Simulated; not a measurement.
# Charge state 0 of Au_Al in AlN (F-43m), part 2 of 2

One charge state (0) of a substitutional impurity in AlN (F-43m), run in a cell of 54 host atoms with 1 Al taken out and 1 Au put in.

Plane-wave PAW DFT, r2SCAN; relaxation and single points of a defect supercell.

So far: The starting structure; Relaxing the atoms, r2SCAN.

**3. Single point**

Level of this step: plane-wave PAW DFT, r2SCAN; single point of a neutral defect supercell on the structure relaxed with r2SCAN; PAW set soft_1.

Defect states can disperse in a cell of this size, so the energy is taken again at a 2×2×2 shifted mesh, on the relaxed structure. This run also reports how far each state near the gap is spread, and the spin density at the nuclei.

The sampling is now a 2×2×2 shifted mesh.

q0_M2.point/input.yaml

```yaml
crystal:
  checkpoint: "../q0_M2.relax.run"
  host: checkpoint
basis:
  ecutwfc: 500
  xc_grid: 2
hamiltonian:
  xc: r2scan
  pseudopotentials: { kind: paw, paw: { folder: soft_1 } }
kpoints:
  mp_grid: { grid: [2, 2, 2], shift: [0.5, 0.5, 0.5] }
magnetization:
  spin_polarized: true
  initial_magnetization: 2
  spin_locking: { lock_magnetization: hard }
scf:
  occupations: { method: fermi_dirac, width: 0.01 }
  max_iter: 100
output:
  forces: true
  eigenvalues: true
  charged_corrections:
    epsilon: 4.64
    static_epsilon: 8.51
    defect_position: [0.333333, 0.666667, 0.666667]
  eigenstates: { localisation: true }
  populations: true
  efg: {}
  band_densities: [{ bands: [v1, v1] }, { bands: [c1, c1] }]
  write_density: true
  write_potential: true
  volumetric_format: npy
checkpoint:
  read: "../q0_M2.relax.run"
  write: "../q0_M2.point.run"
  compress: false
  write_wavefunctions: false
  write_every: 100000
```

Command:

```sh
$ dft run input.yaml --threads 4 --pin off --max-ram 7536MiB --backend cpu --events-out ev --progress --plain --runs-dir out
```

Numbers of over 12 decimals in the logs are rounded to 6 here.

Log:

```text
[...]
crystal.checkpoint: the structure is that of <dir>, a `relax` run, at its step 7: its result, under r2scan at a charge of 0 e; 54 atoms read, 0 with a starting moment; crystal.structure_sha256 for this input is
Au: output.efg is read without spin–orbit coupling, which moves field gradients at and beside such atoms by some per cent and up to a factor of two; PAW files take it under magnetization.noncollinear and magnetization.spin_orbit
[...]
Crystal: 54 atoms, lattice volume = 563.102 Å³
Basis set: ecut = 500 eV, 14331 PW (Γ), exchange–correlation on 144×144×144 points (8 copies of the dense FFT grid, shifted against one another)
Bands: 171, of which v1, the nominal top of the filled ones, is band 116 counted from 1 (115 counted from 0)
Symmetry: 1 space group operations
[...]
k-points: 4 of 8 (time reversal used)
[...]
Stability of the state it starts from, as read at its close in the collinear treatment: not read, because the mixer in use, unlike msr1, does not test its closes by its own steps (another_mixer); its run was given moments
Starting moments: Σ|m| = 2 μB on 54 of 54 sites; this step starts from the density that it was given
[...]
SCF iter  12: F=-37684.096796 eV  HF=-37684.096796 eV  |F-HF|=5.83e-9  |Δ(HF+E_count)|=   4.27e-8  Δρ=1.07e-6 (↑1.07e-6 ↓1.05e-6)  dr2=1.35e-8  dr2_τ=2.04e-10  dr2_m=2.29e-10  M=2.000 μB ∫|m|=2.100 μB  ethr=4.31e-11  ⟨swp⟩=15.8  Hψ=10072  notcnv=0
SCF 1 converged in 12 iterations: F = -37684.096796 eV  dr2 = 1.35e-8
[...]
this state was not tested for a lower state beside it, because the mixer in use, unlike msr1, does not test its closes by its own steps (another_mixer; see scf.mixing.algorithm and scf.lower_state_search)
SCF converged after 12 iterations
Magnetization: 2.0000 μB (117.0000 up, 115.0000 down)
Absolute magnetization: 2.1032 μB (∫|ρ↑−ρ↓|, with the PAW one-centre terms)
[...]
Per-site moments (μB) at R_I (Å): [(2.557015147945866e-5, 0.780098), (-0.000217109, 0.779729), (2.1800441151818443e-5, 0.779695), [... 51 left out ...]
Free energy (F): -37684.096796 eV
[...]
Internal energy: -37684.096652 eV  (E = F + TS)
E sigma→0 (E₀):  -37684.096724 eV
Entropy (-TS):   -0.000144 eV (-0.003 meV/atom)
Fermi energy:    8.458327 (↑ 9.866351, ↓ 8.458327) eV
[...]
--- Forces (eV/Å), atoms counted from 1 ---
  atom   1  Al     0.06857315     0.01713555     0.01601631
  atom   2  N     -0.08799655    -0.05138062    -0.05059186
  [... 2 atoms left out ...]
  atom   5  Al    -0.03847350     0.03192714    -0.20623985
  [... 7 atoms left out ...]
  atom  13  Al    -0.03838730    -0.20682083     0.03235261
  [... 4 atoms left out ...]
  atom  18  N      0.23217126     0.17268520     0.17302104
  [... 2 atoms left out ...]
  atom  21  Al    -0.19888856     0.02986016    -0.03463155
  [... 3 atoms left out ...]
  atom  25  Al    -0.19738691    -0.03615090     0.02847633
  [... 4 atoms left out ...]
  atom  30  N      0.16433953     0.22506019     0.17722655
  [... 3 atoms left out ...]
  atom  34  N      0.16591459     0.17754929     0.22214899
  atom  35  Au    -0.27474829    -0.28085158    -0.27583435
  atom  36  N     -0.09354770    -0.09528300    -0.09575735
  [... 14 atoms left out ...]
  atom  51  Al     0.03351860    -0.20399584    -0.03610686
  [... 3 atoms left out ...]
  max |Σ_I F_I| component: 2.08e-2 eV/Å
--- PAW observables at the nuclei: V_zz in 10²¹ V/m², potentials from the cell's mean, atoms counted from 1 ---
  [... 8 lines on atoms farther from the defect left out ...]
  atom   5  Al V_zz =    -0.770342   η = 0.8822   by run symmetry: allowed
            electrostatic potential = -1231.524585 V   contact ρ = 10108.275542 e/Å³   contact ρ_s (e/Å³): all electrons -0.068732, valence -0.067298
  [... 14 lines on atoms farther from the defect left out ...]
  atom  13  Al V_zz =    -0.769797   η = 0.8841   by run symmetry: allowed
[...]
atom  18  N  V_zz =    +6.039052   η = 0.0128   by run symmetry: allowed
[...]
atom  21  Al V_zz =    -0.772801   η = 0.8670   by run symmetry: allowed
[...]
atom  25  Al V_zz =    -0.773668   η = 0.8616   by run symmetry: allowed
[...]
atom  30  N  V_zz =    +6.021319   η = 0.0124   by run symmetry: allowed
[...]
atom  34  N  V_zz =    +6.041067   η = 0.0127   by run symmetry: allowed
[...]
atom  35  Au V_zz =   -11.635297   η = 0.0250   by run symmetry: allowed
[...]
atom  36  N  V_zz =    +5.542912   η = 0.0002   by run symmetry: allowed
[...]
atom  51  Al V_zz =    -0.771716   η = 0.8773   by run symmetry: allowed
[...]
--- Band table (eV; the first three rows and the last of 8) ---
[...]
[... further k-points left out ...]
--- Löwdin populations: 54 sites ---
  site symbol       q [e]    m [muB]
     0     Al      1.8867    -0.0001
     1      N      6.0459    -0.0003
  [... 2 atoms left out ...]
     4     Al      1.9093    -0.0073
  [... 7 atoms left out ...]
    12     Al      1.9094    -0.0073
  [... 4 atoms left out ...]
    17      N      5.9561     0.3562
  [... 2 atoms left out ...]
    20     Al      1.9093    -0.0074
  [... 3 atoms left out ...]
    24     Al      1.9094    -0.0073
  [... 4 atoms left out ...]
    29      N      5.9566     0.3546
  [... 3 atoms left out ...]
    33      N      5.9561     0.3562
    34     Au     17.9226     0.3999
    35      N      5.9890     0.2572
  [... 14 atoms left out ...]
    50     Al      1.9094    -0.0073
  [... 3 atoms left out ...]
  spilling = 0.007930 (of n_electrons = 232.000000)
--- Band densities, each state counted as filled ---
  window                                       electrons  max residual (eV)  cut levels
  bands: [v1, v1]                    1.000000 + 1.000000             1.2e-4           0
  bands: [c1, c1]                    1.000000 + 1.000000             1.2e-4           0
```

The job ended after 1.9 min (4 threads of Arm Neoverse V2, shared host; peak memory 3.1 GiB).

Under r2SCAN at a 2×2×2 shifted mesh the largest force component on this structure is 0.35 eV/Å, so it isn't at rest in these settings.

States next to the filling edge at the first k-point, on the run's own zero (eigenstates.tsv). The participation number counts the atoms that a state is spread over, of 54; bands count from 0.

| spin | band | energy (eV) | occupation | participation | largest share on | share |
| --- | --- | --- | --- | --- | --- | --- |
| down | 109 | 6.773 | 1.00 | 23.4 | N50 | 0.09 |
| down | 110 | 6.933 | 1.00 | 20.4 | N36 | 0.12 |
| down | 111 | 6.933 | 1.00 | 20.5 | N36 | 0.12 |
| down | 112 | 6.963 | 1.00 | 29.9 | N2 | 0.06 |
| down | 113 | 6.963 | 1.00 | 30.0 | N44 | 0.05 |
| down | 114 | 8.403 | 1.00 | 5.5 | Au35 | 0.30 |
| down | 115 | 8.863 | 0.00 | 5.9 | Au35 | 0.26 |
| down | 116 | 8.865 | 0.00 | 5.9 | N18 | 0.28 |
| down | 117 | 12.192 | 0.00 | 42.8 | Au35 | 0.06 |
| down | 118 | 12.345 | 0.00 | 50.3 | N10 | 0.03 |
| down | 119 | 12.423 | 0.00 | 46.7 | Al9 | 0.04 |
| up | 111 | 6.819 | 1.00 | 24.8 | N36 | 0.09 |
| up | 112 | 6.933 | 1.00 | 27.0 | N2 | 0.07 |
| up | 113 | 6.933 | 1.00 | 27.0 | N44 | 0.07 |
| up | 114 | 7.804 | 1.00 | 5.8 | Au35 | 0.30 |
| up | 115 | 8.060 | 1.00 | 6.3 | Au35 | 0.25 |
| up | 116 | 8.062 | 1.00 | 6.3 | N30 | 0.26 |
| up | 117 | 11.919 | 0.00 | 24.6 | Au35 | 0.13 |
| up | 118 | 12.310 | 0.00 | 47.4 | N10 | 0.03 |
| up | 119 | 12.408 | 0.00 | 47.0 | Al9 | 0.04 |
| up | 120 | 12.408 | 0.00 | 47.0 | Al9 | 0.04 |
| up | 121 | 13.073 | 0.00 | 44.3 | Al11 | 0.04 |

Under r2SCAN at the first k-point of a 2×2×2 shifted mesh, the highest filled state is spin down, spread over 6 of 54 atoms, and the lowest empty one, 0.46 eV above it, is spin down, spread over 6 of 54 atoms.

Löwdin populations of the atoms near the centre, and their excess over far atoms of the same element, which can also hold differences between inequivalent host sites (the log counts sites from 0):

| atom | distance from the centre (Å) | electrons | excess |
| --- | --- | --- | --- |
| Au35 | 0.09 | 17.923 | - |
| N18 | 2.12 | 5.956 | -0.091 |
| N34 | 2.13 | 5.956 | -0.091 |
| N30 | 2.13 | 5.957 | -0.091 |
| N36 | 2.20 | 5.989 | -0.058 |
| Al5 | 3.11 | 1.909 | 0.025 |
| Al13 | 3.11 | 1.909 | 0.025 |
| Al21 | 3.11 | 1.909 | 0.025 |

The largest moments in the atoms' spheres: Au35 0.36, N34 0.24, N18 0.24, N30 0.24, N36 0.17, N20 0.04 μB.

Isotropic hyperfine couplings from the contact spin densities (Fermi contact term with core polarisation, no dipolar part), the largest:

| atom | isotope | distance from the centre (Å) | contact spin density (e/Å³) | A (MHz) |
| --- | --- | --- | --- | --- |
| Au35 | 197Au | 0.09 | -15.2 | -87.4 |
| N18 | 14N | 2.12 | 0.338 | 8.1 |
| N34 | 14N | 2.13 | 0.338 | 8.1 |
| N30 | 14N | 2.13 | 0.335 | 8.0 |
| Al21 | 27Al | 3.11 | -0.0688 | -5.9 |
| Al5 | 27Al | 3.11 | -0.0687 | -5.9 |
| Al51 | 27Al | 3.12 | -0.0687 | -5.9 |
| Al13 | 27Al | 3.11 | -0.0686 | -5.9 |
| Al47 | 27Al | 3.12 | -0.0683 | -5.9 |
| Al25 | 27Al | 3.11 | -0.0683 | -5.9 |

Spin density in the ac plane at fractional y = 0.667, through the centre, with atoms of Al and Au within 0.45 Å of it.

Ten even steps from '0' (0.00 e/Å³) to '9' (0.21 e/Å³), each cell a mean:
```
00000000000000000000000000
00000000000000000000000000
00000000000000000000000000
00000011000000000000000000
00121023211100000000000000
00121026630110000000000000
00011038782000000000000000
00000029998310000000000000
00000014797631000000000000
00000002476431000000000000
00000000010011000000000000
00000000000000000000000000
00000000001210000000000000
00000000001210000000000000
00000000000000000000000000
00000000000000000000000000
00000000000000000000000000
00000000000000000000000000
00000000000000000000000000
00000000000000000000000000
00000000000000000000000000
00000000000000000000000000
00000000000000000000000000
00000000000000000000000000
```
Columns run along a (9.3 Å), rows up along c (9.3 Å). Atoms in or near the plane, at fractional coordinates: Al at (0.00, 0.00), Al at (0.00, 0.33), Al at (0.00, 0.66), Al at (0.33, 0.00), Al at (0.33, 0.33), Au at (0.34, 0.67), Al at (0.67, 0.00), Al at (0.67, 0.33), Al at (0.67, 0.67).

Valence density in the ac plane at fractional y = 0.667, through the centre, with atoms of Al and Au within 0.45 Å of it. It is the smooth field of the valence electrons, not physical close to the nuclei.

Ten steps, logarithmic in the rise over the least value, from '_' (0 e/Å³) to '@' (13 e/Å³), each cell a mean:
```
____..........________..........________..........__
........________..........______..........______....
::--::..________..::----::..____..::::--::..____..::
--==--::..........::--==--::..__..::--==--::..__..::
--====--::::------::--====--::....::--==++==::....::
::======----++####++----====--::....--==++==--::....
..::--------**%%@@%%**--------::____::--====--::..__
__..::::::::++%%@@@@%%++--::::..______..::--::::..__
____........--**%%@@%%**--......________..........__
........____..--**####**--..____..........________..
::--::::..____..::======::..____..::::--::..______..
::--==--::..____..::----::..____..::--==--::..____..
::==++==--::..__..::------::..__..::--==++==::......
::--==++==--::....::--====--::......--==++==--::....
..::--====--::____..--======--..____::--====--::..__
__..::::--::::______::--------::______..::::::::..__
____..........________..::::::..________..........__
........______..............__............________..
::--::::..____....::--::..______..::::--::..______..
::--==--::..__..::--====--..____..::--==--::..____..
::==++==--::......--==++==--::....::--==++==::......
::--==++==--::....::==++++==::......--==++==--::....
..::--====--::____..----====--..____::--====--::..__
__..::::::::::______..::::::::..______..::::::::..__
```
Columns run along a (9.3 Å), rows up along c (9.3 Å). Atoms in or near the plane, at fractional coordinates: Al at (0.00, 0.00), Al at (0.00, 0.33), Al at (0.00, 0.66), Al at (0.33, 0.00), Al at (0.33, 0.33), Au at (0.34, 0.67), Al at (0.67, 0.00), Al at (0.67, 0.33), Al at (0.67, 0.67).

Electrostatic potential energy in the ac plane at fractional y = 0.667, through the centre, with atoms of Al and Au within 0.45 Å of it. With pseudopotentials it is smooth inside the atoms' cores, unlike the true potential.

Ten even steps from '_' (-17 eV) to '@' (17 eV), each cell a mean:
```
%%**--++####++--**%%++--**####====%%%%====####**==++
------++######++--------**######==--==--==######**==
++++++**##%%%%##**++++++####%%####**++==**####%%####
##****################**##############****##########
##++++**####++==++**##**++####****####==--**##******
++++++**##**..____::++********----==++++--==**++----
====**####**________..++####++--++**====******====**
@@++==######::________..**##**--##@@##--++####====@@
@@**--++####++..________++####====##%%====####**--**
====--++##%%##++..______++######==--==--==**####++--
++==++**##%%%%##**==--==**##%%####**++==++########**
##****################################****##########
##**====####****######**######****####==--**##******
==**==--++**==--==++**++++****----==++++--==**==----
++==++++****--==++====++++**++--++++==++******====**
@@++==**##**--**@@%%==++####**--##@@##--++####====@@
@@**--++####++==##@@++==**####++==%%%%====####**--++
====--++######++--==----**##%%##==--==--==**####**--
++==++**########**====++####%%%%##**====++########**
##****##############****##############****##########
##**--==####**++**##++--++####****####==--**##******
==**==--++**==----==++----**++----==++++--==**==----
++==++******--++**====******++--++++--++******====**
@@++==**####==++@@@@==++####**--##@@##--**####++==@@
```
Columns run along a (9.3 Å; values clipped at the 3rd and 97th percentile), rows up along c (9.3 Å). Atoms in or near the plane, at fractional coordinates: Al at (0.00, 0.00), Al at (0.00, 0.33), Al at (0.00, 0.66), Al at (0.33, 0.00), Al at (0.33, 0.33), Au at (0.34, 0.67), Al at (0.67, 0.00), Al at (0.67, 0.33), Al at (0.67, 0.67).

From the caveats of place-levels on the r2SCAN run of this state at a 2×2×2 shifted mesh, each cut to its opening words:

- charge 0 (2 μB): its alignment with the host at atomic sites is doubtful: the mean over the far sites moves by +0.1163 eV from their farther parts to their nearer, more than [...]
- charge 0 (2 μB): flagged: stability check not made

**4. What came out**

```
charge                                                                 : 0
total moment                                                           : 2.00 μB, locked in the input
energy gained in the first finished relaxation of this state as set up : 4.20 eV, from the randomly displaced start
largest displacement from the ideal sites                              : 0.31 Å
neighbours of Au35                                                     : N 2.11, N 2.16, N 2.16, N 2.16, Al 3.05, Al 3.05, Al 3.05 Å
move of Au35 off its site                                              : 0.10 Å
highest filled state at the first k-point                              : spin down, spread over 6 of 54 atoms
lowest empty state at the first k-point                                : 0.46 eV above it, spin down, spread over 6 of 54 atoms
largest moment in an atom's sphere                                     : 0.36 μB on Au35
```

What this shows: At charge 0 the cell relaxes by 4.20 eV from its start (a figure that depends in part on that start) in its first finished relaxation; after the last one (r2SCAN) atoms stand up to 0.31 Å from the ideal sites; at the first k-point the highest filled state is spread over 6 of 54 atoms and the lowest empty one lies 0.46 eV above it. place-levels (r2SCAN) holds charge 0 at 2 μB (lowest) and 0 μB (0.24 eV over the lowest), and puts (+1/0) at 0.91 eV and (0/−1) at 1.77 eV above the valence top, with a gap of 3.92 eV. The energy fell by 4.203 eV from the randomly displaced start; against the sites as typed, N36 ends farthest off, by 0.31 Å, once the mean shift is taken out. Limits: r2SCAN makes the gap too small and tends to spread out bound carriers; spin–orbit coupling, which can matter with heavy atoms, is left out; force components of up to 0.35 eV/Å remain in a run at the final settings.

[Logs are printed without paths, hosts, clocks, repeated set-up lines and the standing remarks that a program may print on its own settings, such as how far it seeks lower states.]

[Hosts, paths, dates, database ids (printed as entryN), source tags and the programs' standing remarks are cut or masked in the printed files.]

[A defect's name tells the site on which it was built; relaxed atoms can leave that site.]

[For some hosts the program warned that the k-mesh of the response run may be too coarse for force constants and the static dielectric constant; such warnings are not shown here.]
